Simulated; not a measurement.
# RbCo2Se2: which magnetic order is lowest

A self-consistent run ends on one state, which hangs on the start. Several orders of RbCo2Se2 are therefore started and their energies compared.

Main program and level: unnamed code; PBEsol with U = 3.5 eV on Co d; plane-wave spin-polarised DFT, collinear, default PAW files, self-consistent single point.

## (1) The starting structure

Symmetry: I4/mmm, No. 139, tetragonal system. Conventional cell: a = 3.917 Å, b = 3.917 Å, c = 13.952 Å, α = 90.00°, β = 90.00°, γ = 90.00°. Nearest to Rb lie 8 Se at 3.52 Å and 4 Rb at 3.92 Å. Co has 4 Se at 2.36 Å nearest. Se has 4 Co at 2.36 Å and 4 Rb at 3.52 Å nearest. Farther neighbours and most contacts between anions are not listed.

## (2) Run 1 (ferro ++)

The first start has every moment pointing the same way.

Contents of input.yaml:

```yaml
crystal:
  lattice:
    - [-1.958715, 1.958715, 6.976112]
    - [1.958715, -1.958715, 6.976112]
    - [1.958715, 1.958715, -6.976112]
  atoms:
    - { symbol: Rb, position: [0.0, 0.0, 0.0] }
    - { symbol: Co, position: [0.75, 0.25, 0.5], spin: 3.0 }
    - { symbol: Co, position: [0.25, 0.75, 0.5], spin: 3.0 }
    - { symbol: Se, position: [0.344085, 0.344085, 0.0] }
    - { symbol: Se, position: [0.655915, 0.655915, 0.0] }
magnetization:
  spin_polarized: true
kpoints:
  mp_grid: { grid: [10, 10, 10] }
hamiltonian:
  xc: pbesol
  hubbard:
    sites: [{ species: Co, l: d, u_eff: 3.5 }]
    projectors: ortho-atomic
scf:
  occupations: { method: fermi_dirac, width: 0.1 }
checkpoint:
  write: ground.run
  compress: false
  write_wavefunctions: false
  write_every: 100000
```

Started as:

```
$ dft run input.yaml --threads 4 --pin off --max-ram 8192MiB --backend cpu --events-out ev --progress --plain --runs-dir out
```

Numbers of over 12 decimals in the logs are rounded to 6 here.

Output:

```text
basis.fft_grid_basis auto: the FFT boxes are laid along the combinations [[1, 0, 1], [0, 1, 1], [0, 0, 1]] of the cell's own vectors, 3.917, 3.917 and 7.506 Å long. The dense box has 27×27×54 points. Along the cell's own vectors, as sized, it would have 54×54×54, 4.00 times as many. Of the 16 symmetry operations that the crystal satisfies within crystal.symmetry.tolerance (time reversal apart; of a slab, those that k [...]
Engine: dft, aarch64-unknown-linux-gnu
Pseudopotentials: kind: paw
Pseudopotential: Rb, paw, valence charge 9, recommended cutoff 420 eV (normal), Rb.paw
Pseudopotential: Co, paw, valence charge 17, recommended cutoff 420 eV (normal), Co.paw
Pseudopotential: Se, paw, valence charge 16, recommended cutoff 420 eV (normal), Se.paw
Functional definition: PBEsol
  exchange = pbesol_x
  correlation = pbesol_c
Crystal: 5 atoms, lattice volume = 107.057 Å³
Basis set: ecut = 420 eV, 2139 PW (Γ), FFT grids on a1+a3, a2+a3, a3
Bands: 49, of which v1, the nominal top of the filled ones, is band 38 counted from 1 (37 counted from 0)
Symmetry: 16 space group operations
Space group: I4/mmm (ITA 139), of the structure as read, at distance tolerance 4.7e-5 Å
Magnetic group: BNS 139.531 (UNI 1191), of the structure as read, at distance tolerance 4.7e-5 Å
k-points: 102 of 1000
Non-local potential: Rb, projectors of the file, l = 0: 3, l = 1: 2, l = 2: 2
Non-local potential: Co, projectors of the file, l = 0: 3, l = 1: 2, l = 2: 3, l = 3: 1
Non-local potential: Se, projectors of the file, l = 0: 2, l = 1: 2, l = 2: 3, l = 3: 1
PAW form: soft (Blöchl's): semilocal exchange-correlation on the pseudo side does not see the compensation charge
PAW frozen core: Rb, regenerated for the run's functional, and the local potential with it (the file was generated under x = pbe(κ = 0.804, μ = 0.219515), c = pbe(β = 0.066725))
PAW frozen core: Co, regenerated for the run's functional, and the local potential with it (the file was generated under x = pbe(κ = 0.804, μ = 0.219515), c = pbe(β = 0.066725))
PAW frozen core: Se, regenerated for the run's functional, and the local potential with it (the file was generated under x = pbe(κ = 0.804, μ = 0.219515), c = pbe(β = 0.066725))
PAW one-centre angular grid: Rb, 110 points (default); XC on 64 Gauss nodes
PAW one-centre angular grid: Co, 590 points (default); XC on 64 Gauss nodes
PAW one-centre angular grid: Se, 590 points (default); XC on 64 Gauss nodes
Initial density: superposition of atomic densities (chi_scale 0.1, normalization cell, long waves kept (reshape's long-wave potential 0.06 eV rms))
Starting moments: Σ|m| = 6 μB on 2 of 5 sites
Initial wavefunctions: pseudopotential atomic-orbital guess
Functional: x = pbesol(κ = 0.804, μ = 0.123457), c = pbesol(β = 0.046)
SCF iter   1: F=—  HF=-24252.427165 eV  |F-HF|=—  |Δ(HF+E_count)|=         —  Δρ=1.90e-1 (↑3.26e-2 ↓1.90e-1)  dr2=4.04e1  dr2_m=8.66e0  M=2.763 μB ∫|m|=2.828 μB  β_m=0.30  ethr=3.10e-3  ⟨swp⟩=7.7  Hψ=39585  notcnv=0
preconditioner: auto → Kerker (q_TF=auto, 2.571 Å⁻¹)  [metal: Δε(μ)=0.006 eV  Ē_g=10.920 eV  σ=0.100 eV  W_gap=0.01  n_scr=32 (ndim 8)  ℏωp=21.8 eV  f_vac=0.032  D(μ)=2.22/eV (n_scr^D=12)]
spin=Collinear: Kerker preconditioning applied to the charge; magnetization (m = ρ↑ − ρ↓) channel mixes plain (no charge-response kernel on spin).
SCF iter   2: F=—  HF=-24249.684439 eV  |F-HF|=—  |Δ(HF+E_count)|=    2.74e0  Δρ=4.14e-2 (↑4.14e-2 ↓3.13e-2)  dr2=2.83e0  dr2_m=1.93e-1  M=4.539 μB ∫|m|=4.637 μB  β_m=0.30  ethr=3.10e-3  ⟨swp⟩=3.3  Hψ=22999  notcnv=0  defer=606
SCF iter   3: F=—  HF=-24249.298278 eV  |F-HF|=—  |Δ(HF+E_count)|=   3.86e-1  Δρ=2.87e-2 (↑2.27e-2 ↓2.87e-2)  dr2=1.45e0  dr2_m=4.32e-1  M=4.144 μB ∫|m|=4.239 μB  β_m=0.30  ethr=3.10e-3  ⟨swp⟩=2.5  Hψ=15931  notcnv=0  defer=466
SCF iter   4: F=—  HF=-24249.001023 eV  |F-HF|=—  |Δ(HF+E_count)|=   2.97e-1  Δρ=1.43e-2 (↑1.13e-2 ↓1.43e-2)  dr2=6.16e-1  dr2_m=4.60e-2  M=4.674 μB ∫|m|=4.781 μB  β_m=1.00  ethr=1.94e-3  ⟨swp⟩=3.0  Hψ=16783  notcnv=0  defer=466
SCF iter   5: F=—  HF=-24249.049008 eV  |F-HF|=—  |Δ(HF+E_count)|=   4.80e-2  Δρ=8.01e-3 (↑8.01e-3 ↓6.36e-3)  dr2=2.87e-1  dr2_m=3.73e-3  M=4.643 μB ∫|m|=4.787 μB  β_m=0.30  ethr=8.22e-4  ⟨swp⟩=1.8  Hψ=12468  notcnv=0  defer=500
SCF iter   6: F=—  HF=-24249.066153 eV  |F-HF|=—  |Δ(HF+E_count)|=   1.71e-2  Δρ=1.48e-2 (↑3.93e-3 ↓1.48e-2)  dr2=1.39e-1  dr2_m=6.23e-2  M=4.429 μB ∫|m|=4.565 μB  β_m=0.30  ethr=3.83e-4  ⟨swp⟩=3.5  Hψ=17896  notcnv=0  defer=500
SCF iter   7: F=—  HF=-24249.115951 eV  |F-HF|=—  |Δ(HF+E_count)|=   4.98e-2  Δρ=7.02e-3 (↑2.84e-3 ↓7.02e-3)  dr2=1.98e-2  dr2_m=2.09e-2  M=4.481 μB ∫|m|=4.619 μB  β_m=1.00  ethr=1.86e-4  ⟨swp⟩=2.2  Hψ=15961  notcnv=0  defer=558
SCF iter   8: F=—  HF=-24249.172417 eV  |F-HF|=—  |Δ(HF+E_count)|=   5.65e-2  Δρ=3.44e-3 (↑9.55e-4 ↓3.44e-3)  dr2=6.93e-3  dr2_m=2.84e-3  M=4.471 μB ∫|m|=4.610 μB  β_m=0.30  ethr=2.64e-5  ⟨swp⟩=2.0  Hψ=18179  notcnv=0  defer=562
SCF iter   9: F=—  HF=-24249.213713 eV  |F-HF|=—  |Δ(HF+E_count)|=   4.13e-2  Δρ=4.15e-3 (↑1.59e-3 ↓4.15e-3)  dr2=3.73e-3  dr2_m=7.49e-3  M=4.447 μB ∫|m|=4.584 μB  β_m=0.30  ethr=9.24e-6  ⟨swp⟩=2.0  Hψ=17224  notcnv=0  defer=562
Mixer restart at iter 9: flushing history
spin-set hold released at iteration 9 (site moments contracting): the magnetisation degrees of freedom join the quasi-Newton model from the next iteration; the mixer history was flushed
[...]
SCF 1 converged in 22 iterations: F = -24249.519600 eV  dr2 = 8.67e-9
  greatest PAW one-centre occupation: 1.003 electrons in one spin orbital (limit 2), on the Co atom at site 2 (counted from 0), in its partial waves of l = 1
Symmetry: 8 space group operations
k-points: 102 of 1000 (time reversal used)
Initial density: read from a saved state, or passed on in memory by an earlier SCF of this step, an earlier step, the calling program or the single point that the run made first
Starting moments: Σ|m| = 6 μB on 2 of 5 sites; this step starts from the density that it was given
Initial wavefunctions: those read from a saved state, or passed on in memory by an earlier step or the calling program
[...]
preconditioner: auto → Kerker (q_TF=auto, 2.571 Å⁻¹)  [metal: Δε(μ)=0.010 eV  Ē_g=10.589 eV  σ=0.100 eV  W_gap=0.02  n_scr=32 (ndim 8)  ℏωp=21.8 eV  f_vac=0.068  D(μ)=2.07/eV (n_scr^D=12)]
spin=Collinear: Kerker preconditioning applied to the charge; magnetization (m = ρ↑ − ρ↓) channel mixes plain (no charge-response kernel on spin).
[...]
SCF 2 converged in 7 iterations: F = -24249.542755 eV  dr2 = 1.39e-8
  greatest PAW one-centre occupation: 1.003 electrons in one spin orbital (limit 2), on the Co atom at site 1 (counted from 0), in its partial waves of l = 1
[...]
SCF iter   1: F=—  HF=-24249.542756 eV  |F-HF|=—  |Δ(HF+E_count)|=         —  Δρ=2.25e-6 (↑2.25e-6 ↓1.57e-6)  dr2=1.39e-8  dr2_m=1.26e-9  M=4.716 μB ∫|m|=4.790 μB  β_m=0.30  ethr=1.86e-11  ⟨swp⟩=1.5  Hψ=32071  notcnv=0
preconditioner: auto → Kerker (q_TF=auto, 2.571 Å⁻¹)  [metal: Δε(μ)=0.035 eV  Ē_g=10.630 eV  σ=0.100 eV  W_gap=0.09  n_scr=32 (ndim 8)  ℏωp=21.8 eV  f_vac=0.069  D(μ)=1.50/eV (n_scr^D=2)]
spin=Collinear: Kerker preconditioning applied to the charge; magnetization (m = ρ↑ − ρ↓) channel mixes plain (no charge-response kernel on spin).
SCF iter   2: F=-24249.542756 eV  HF=-24249.542756 eV  |F-HF|=3.46e-9  |Δ(HF+E_count)|=   1.14e-9  Δρ=2.22e-6 (↑1.12e-6 ↓2.22e-6)  dr2=4.66e-9  dr2_m=2.50e-9  M=4.716 μB ∫|m|=4.790 μB  ethr=1.85e-11  ⟨swp⟩=4.4  Hψ=23211  notcnv=0
SCF 3 converged in 2 iterations: F = -24249.542756 eV  dr2 = 4.66e-9
Symmetry: 2 space group operations
k-points: 282 of 1000 (time reversal used)
iter 1 solved again at ethr=6.22e-12 eV; its pass at ethr=1.33e-6 eV (dr2=4.66e-9 eV) is discarded
SCF iter   1: F=—  HF=-24249.542756 eV  |F-HF|=—  |Δ(HF+E_count)|=         —  Δρ=2.22e-6 (↑1.12e-6 ↓2.22e-6)  dr2=4.66e-9  dr2_m=2.50e-9  M=4.716 μB ∫|m|=4.790 μB  ethr=6.22e-12  ⟨swp⟩=1.0  Hψ=118125  notcnv=0
spin=Collinear: Kerker preconditioning applied to the charge; magnetization (m = ρ↑ − ρ↓) channel mixes plain (no charge-response kernel on spin).
SCF iter   2: F=—  HF=-24249.542756 eV  |F-HF|=—  |Δ(HF+E_count)|=   1.63e-8  Δρ=1.03e-5 (↑3.20e-6 ↓1.03e-5)  dr2=1.84e-7  dr2_m=1.31e-8  M=4.716 μB ∫|m|=4.790 μB  β_m=0.30  ethr=6.22e-12  ⟨swp⟩=4.0  Hψ=68020  notcnv=0
SCF iter   3: F=-24249.542755 eV  HF=-24249.542756 eV  |F-HF|=8.54e-8  |Δ(HF+E_count)|=   7.19e-9  Δρ=8.60e-6 (↑2.16e-6 ↓8.60e-6)  dr2=9.60e-8  dr2_m=1.17e-8  M=4.716 μB ∫|m|=4.790 μB  ethr=6.22e-12  ⟨swp⟩=1.0  Hψ=83821  notcnv=0
SCF 4 converged in 3 iterations: F = -24249.542755 eV  dr2 = 9.60e-8
Symmetry: 4 space group operations
k-points: 144 of 1000 (time reversal used)
iter 1 solved again at ethr=6.22e-12 eV; its pass at ethr=1.33e-6 eV (dr2=4.66e-9 eV) is discarded
SCF iter   1: F=—  HF=-24249.542756 eV  |F-HF|=—  |Δ(HF+E_count)|=         —  Δρ=2.22e-6 (↑1.12e-6 ↓2.22e-6)  dr2=4.66e-9  dr2_m=2.50e-9  M=4.716 μB ∫|m|=4.790 μB  ethr=6.22e-12  ⟨swp⟩=1.0  Hψ=60354  notcnv=0
spin=Collinear: Kerker preconditioning applied to the charge; magnetization (m = ρ↑ − ρ↓) channel mixes plain (no charge-response kernel on spin).
SCF iter   2: F=—  HF=-24249.542756 eV  |F-HF|=—  |Δ(HF+E_count)|=   8.91e-8  Δρ=1.73e-5 (↑8.11e-6 ↓1.73e-5)  dr2=7.27e-7  dr2_m=2.73e-8  M=4.716 μB ∫|m|=4.790 μB  ethr=1.33e-6  ⟨swp⟩=1.0  Hψ=38873  notcnv=0
SCF iter   3: F=-24249.542755 eV  HF=-24249.542756 eV  |F-HF|=1.44e-8  |Δ(HF+E_count)|=   8.32e-8  Δρ=2.34e-6 (↑2.34e-6 ↓2.31e-6)  dr2=1.31e-8  dr2_m=4.95e-10  M=4.716 μB ∫|m|=4.790 μB  ethr=1.33e-10  ⟨swp⟩=2.0  Hψ=31825  notcnv=0
an SCF along what the orbitals of the run's state read of its open shells (or to have them read: on a GPU, or by another smearing), with 12 of the crystal's symmetry operations given up (144 k-points in place of 102), reached no lower state that the run goes on to. This is no proof of a minimum
SCF converged after 2 iterations
Magnetization: 4.7163 μB (39.8582 up, 35.1418 down)
Absolute magnetization: 4.7749 μB (∫|ρ↑−ρ↓|, with the PAW one-centre terms)
Spin contamination: 0.0708 ħ² per cell (⟨S²⟩ above its minimum at these occupations)
Per-site moments (μB) at R_I (Å): [(0.016591, 1.452874), (2.039093, 0.972637), (2.088148, 0.972637), (0.110604, 0.972637), (0.110604, 0.972637)]
Free energy (F): -24249.542756 eV
Harris-Foulkes:  -24249.542756 eV  (|F-HF|=3.46e-9)
Internal energy: -24249.492182 eV  (E = F + TS)
E sigma→0 (E₀):  -24249.517469 eV
Entropy (-TS):   -0.050573 eV (-10.115 meV/atom)
Fermi energy:    9.910426 eV
--- Per-component energies (eV) ---
  E_band       = -1559.692863
  E_kinetic    = 1336.242702
  E_local      = -16833.482550  (includes V_loc(G=0)·N_el)
  E_nonlocal   = -76.866376
  E_hartree    = 7685.125071
  E_xc         = -650.120242
  E_vxc        = -739.833906  (∫ρ·V_xc dr)
  E_hubbard    = 2.855679  (on-site DFT+U / exact-exchange correction)
  E_vhub       = -21.533023  (the Hubbard potential's part of the band-sum identity)
  E_paw        = -9281.722142  (= ΣΔE_a)
  E_vpaw       = -594.473276  (= ΣTr[D̂ρ^β])
  E_aug_tail   = -0.001061  (compensation charges beyond the density's cutoff)
  E_ewald      = -6434.040674
  E_core_change = 2.517410  (= ΣΔE_core)
  E_smearing   = -0.050573  (= −TS)
  E_closure    = 0.000000  (closes the sum)
  Σ components = -24249.542756   (vs F -24249.542756, Δ=0.00e0)
--- Band table (eV; the first three rows and the last of 204) ---
  k-point 0 ↑: bands = [... 34 lower, 6.9510, 7.3214, 7.3214, 10.0597, 10.0691, 10.0691, 11.4260, 13.0160, ... 7 higher]
  k-point 1 ↑: bands = [... 34 lower, 6.9169, 7.0956, 7.4766, 9.5344, 9.6925, 9.9385, 12.2567, 13.5364, ... 7 higher]
  k-point 2 ↑: bands = [... 34 lower, 6.5895, 6.7111, 7.5486, 8.9530, 9.0267, 9.6099, 13.3258, 14.6257, ... 7 higher]
  k-point 101 ↓: bands = [... 34 lower, 9.4702, 10.9778, 10.9778, 11.3983, 12.5552, 12.5552, 12.9353, 13.2280, ... 7 higher]
Occupation matrices written to <dir>
```

Wall time 5.6 min (4 threads of Arm Neoverse V2, shared host); peak memory 4 GiB.

Reading the cycles: dr2 is the Hartree energy of the density residual (eV), the measure of convergence; HF is the Harris–Foulkes estimate of the energy, which meets the free energy F at convergence.

Site moment by atom:

```csv
atom,site moment (μB)
Rb1,0.02
Co2,2.04
Co3,2.09
Se4,0.11
Se5,0.11
```

The run ends ferromagnetic, with moments up to 2.09 μB.

## (3) Start 2: antiferro +−

Now an order with opposed moments, at the same cutoff and smearing.

To compare like with like, the orbital state of the lowest run so far is carried over.

Contents of input.yaml:

```yaml
crystal:
  lattice:
    - [-1.958715, 1.958715, 6.976112]
    - [1.958715, -1.958715, 6.976112]
    - [1.958715, 1.958715, -6.976112]
  atoms:
    - { symbol: Rb, position: [0.0, 0.0, 0.0] }
    - { symbol: Co, position: [0.75, 0.25, 0.5], spin: 3.0 }
    - { symbol: Co, position: [0.25, 0.75, 0.5], spin: -3.0 }
    - { symbol: Se, position: [0.344085, 0.344085, 0.0] }
    - { symbol: Se, position: [0.655915, 0.655915, 0.0] }
magnetization:
  spin_polarized: true
kpoints:
  mp_grid: { grid: [10, 10, 10] }
hamiltonian:
  xc: pbesol
  hubbard:
    occupation_matrices:
      a1_more:
        matrix:
          - [0.9881, 0.0, 0.0, 0.0, 0.0]
          - [0.0, 0.9816, 0.0, 0.0, 0.0]
          - [0.0, 0.0, 0.9816, 0.0, 0.0]
          - [0.0, 0.0, 0.0, 0.9741, 0.0]
          - [0.0, 0.0, 0.0, 0.0, 0.9873]
      a1_less:
        matrix:
          - [0.9479, 0.0, 0.0, 0.0, 0.0]
          - [0.0, 0.1917, 0.0, 0.0, 0.0]
          - [0.0, 0.0, 0.1917, 0.0, 0.0]
          - [0.0, 0.0, 0.0, 0.8349, 0.0]
          - [0.0, 0.0, 0.0, 0.0, 0.7229]
      a2_more:
        matrix:
          - [0.9882, 0.0, 0.0, 0.0, 0.0]
          - [0.0, 0.9798, 0.0, 0.0, 0.0]
          - [0.0, 0.0, 0.9798, 0.0, 0.0]
          - [0.0, 0.0, 0.0, 0.9775, 0.0]
          - [0.0, 0.0, 0.0, 0.0, 0.9925]
      a2_less:
        matrix:
          - [0.9314, 0.0, 0.0, 0.0, 0.0]
          - [0.0, 0.3988, 0.0, 0.0, 0.0]
          - [0.0, 0.0, 0.3988, 0.0, 0.0]
          - [0.0, 0.0, 0.0, 0.9258, 0.0]
          - [0.0, 0.0, 0.0, 0.0, 0.1936]
    sites:
      - { site: 1, l: d, u_eff: 3.5, starting_ns: [{ spin: up, occupation_matrix: a1_more }, { spin: down, occupation_matrix: a1_less }] }
      - { site: 2, l: d, u_eff: 3.5, starting_ns: [{ spin: up, occupation_matrix: a2_less }, { spin: down, occupation_matrix: a2_more }] }
    projectors: ortho-atomic
scf:
  occupations: { method: fermi_dirac, width: 0.1 }
  lower_state_search: "off"
checkpoint:
  write: ground.run
  compress: false
  write_wavefunctions: false
  write_every: 100000
```

Output:

```text
Warning: crystal.symmetry: narrowed to the stabiliser of the occupation matrices — unitary ops 8 → 8, anti-unitary 8 → 0; lowered by the specified shells (site 1, l: d), (site 2, l: d); largest admitted image defect 8.9e-16, smallest excluded 5.3e-1 — at a splitting's scale: the group the occupation matrices' own texture admits
[...]
Crystal: 5 atoms, lattice volume = 107.057 Å³
Basis set: ecut = 420 eV, 2139 PW (Γ), FFT grids on a1+a3, a2+a3, a3
Bands: 49, of which v1, the nominal top of the filled ones, is band 38 counted from 1 (37 counted from 0)
Symmetry: 8 space group operations
[...]
k-points: 102 of 1000 (time reversal used)
[...]
Starting moments: Σ|m| = 6 μB on 2 of 5 sites
Starting magnetic order: antiferromagnet; an inversion exchanges its spin sublattices: spin-degenerate at every k-point
[...]
SCF iter   1: F=—  HF=-24253.525893 eV  |F-HF|=—  |Δ(HF+E_count)|=         —  Δρ=1.43e-1 (↑1.41e-1 ↓1.43e-1)  dr2=4.22e1  dr2_m=9.59e0  M=-0.122 μB ∫|m|=2.484 μB  β_m=0.30  ethr=3.10e-3  ⟨swp⟩=6.3  Hψ=38129  notcnv=0  defer=154
[...]
SCF iter  25: F=-24249.457416 eV  HF=-24249.457416 eV  |F-HF|=1.03e-8  |Δ(HF+E_count)|=   2.40e-7  Δρ=2.16e-6 (↑1.70e-6 ↓2.16e-6)  dr2=1.09e-8  dr2_m=2.27e-10  M=-0.478 μB ∫|m|=4.028 μB  ethr=3.63e-11  ⟨swp⟩=1.0  Hψ=28380  notcnv=0
SCF 1 converged in 25 iterations: F = -24249.457416 eV  dr2 = 1.09e-8
[...]
SCF converged after 25 iterations
an eigenvalue changed by more than its tolerance at an iteration that met the thresholds in force, so the SCF went on 2 times, its first undamped step at iteration 23: the last check found none over its tolerance
Magnetization: -0.4775 μB (37.2612 up, 37.7388 down)
Absolute magnetization: 4.0228 μB (∫|ρ↑−ρ↓|, with the PAW one-centre terms)
[...]
Per-site moments (μB) at R_I (Å): [(-0.00231022, 1.452874), (1.595741, 0.972637), (-2.008821, 0.972637), (-0.038344, 0.972637), (-0.038344, 0.972637)]
Free energy (F): -24249.457416 eV
[...]
Internal energy: -24249.387031 eV  (E = F + TS)
E sigma→0 (E₀):  -24249.422224 eV
Entropy (-TS):   -0.070385 eV (-14.077 meV/atom)
Fermi energy:    10.103119 eV
[...]
--- Specified on-site occupations, and those of the state reported ---
  electrons in the specified blocks: 15.5680 specified, 15.6354 found
  site 1 (l=d) ↓: largest change of an orbital's occupation 0.2381; electrons 2.8891 specified, 3.0993 found; spectral distance 0.1809
  site 1 (l=d) ↑: largest change of an orbital's occupation 0.0733; electrons 4.9127 specified, 4.7677 found; spectral distance 0.0778
[...]
Occupation matrices written to <dir>
```

Wall time 65 s (4 threads); peak memory 1.1 GiB.

Site moment by atom:

```csv
atom,site moment (μB)
Rb1,0.00
Co2,1.60
Co3,-2.01
Se4,-0.04
Se5,-0.04
```

The run ends ferrimagnetic, with moments up to 2.01 μB, 17.1 meV an atom above the first run in free energy.

(Part 1 of 2 ends here.)

[Logs and program files are shortened in this print: banners, set-up blocks, solver, clock and traceback lines can be left out without a mark of their own.]

[Logs are printed without paths, hosts, clocks, repeated set-up lines and the standing remarks that a program may print on its own settings, such as how far it seeks lower states.]

[Hosts, paths, dates, database ids (printed as entryN), source tags and the programs' standing remarks are cut or masked in the printed files.]

[Where a cell is said to come from a database of computed structures, the database is the Materials Project.]
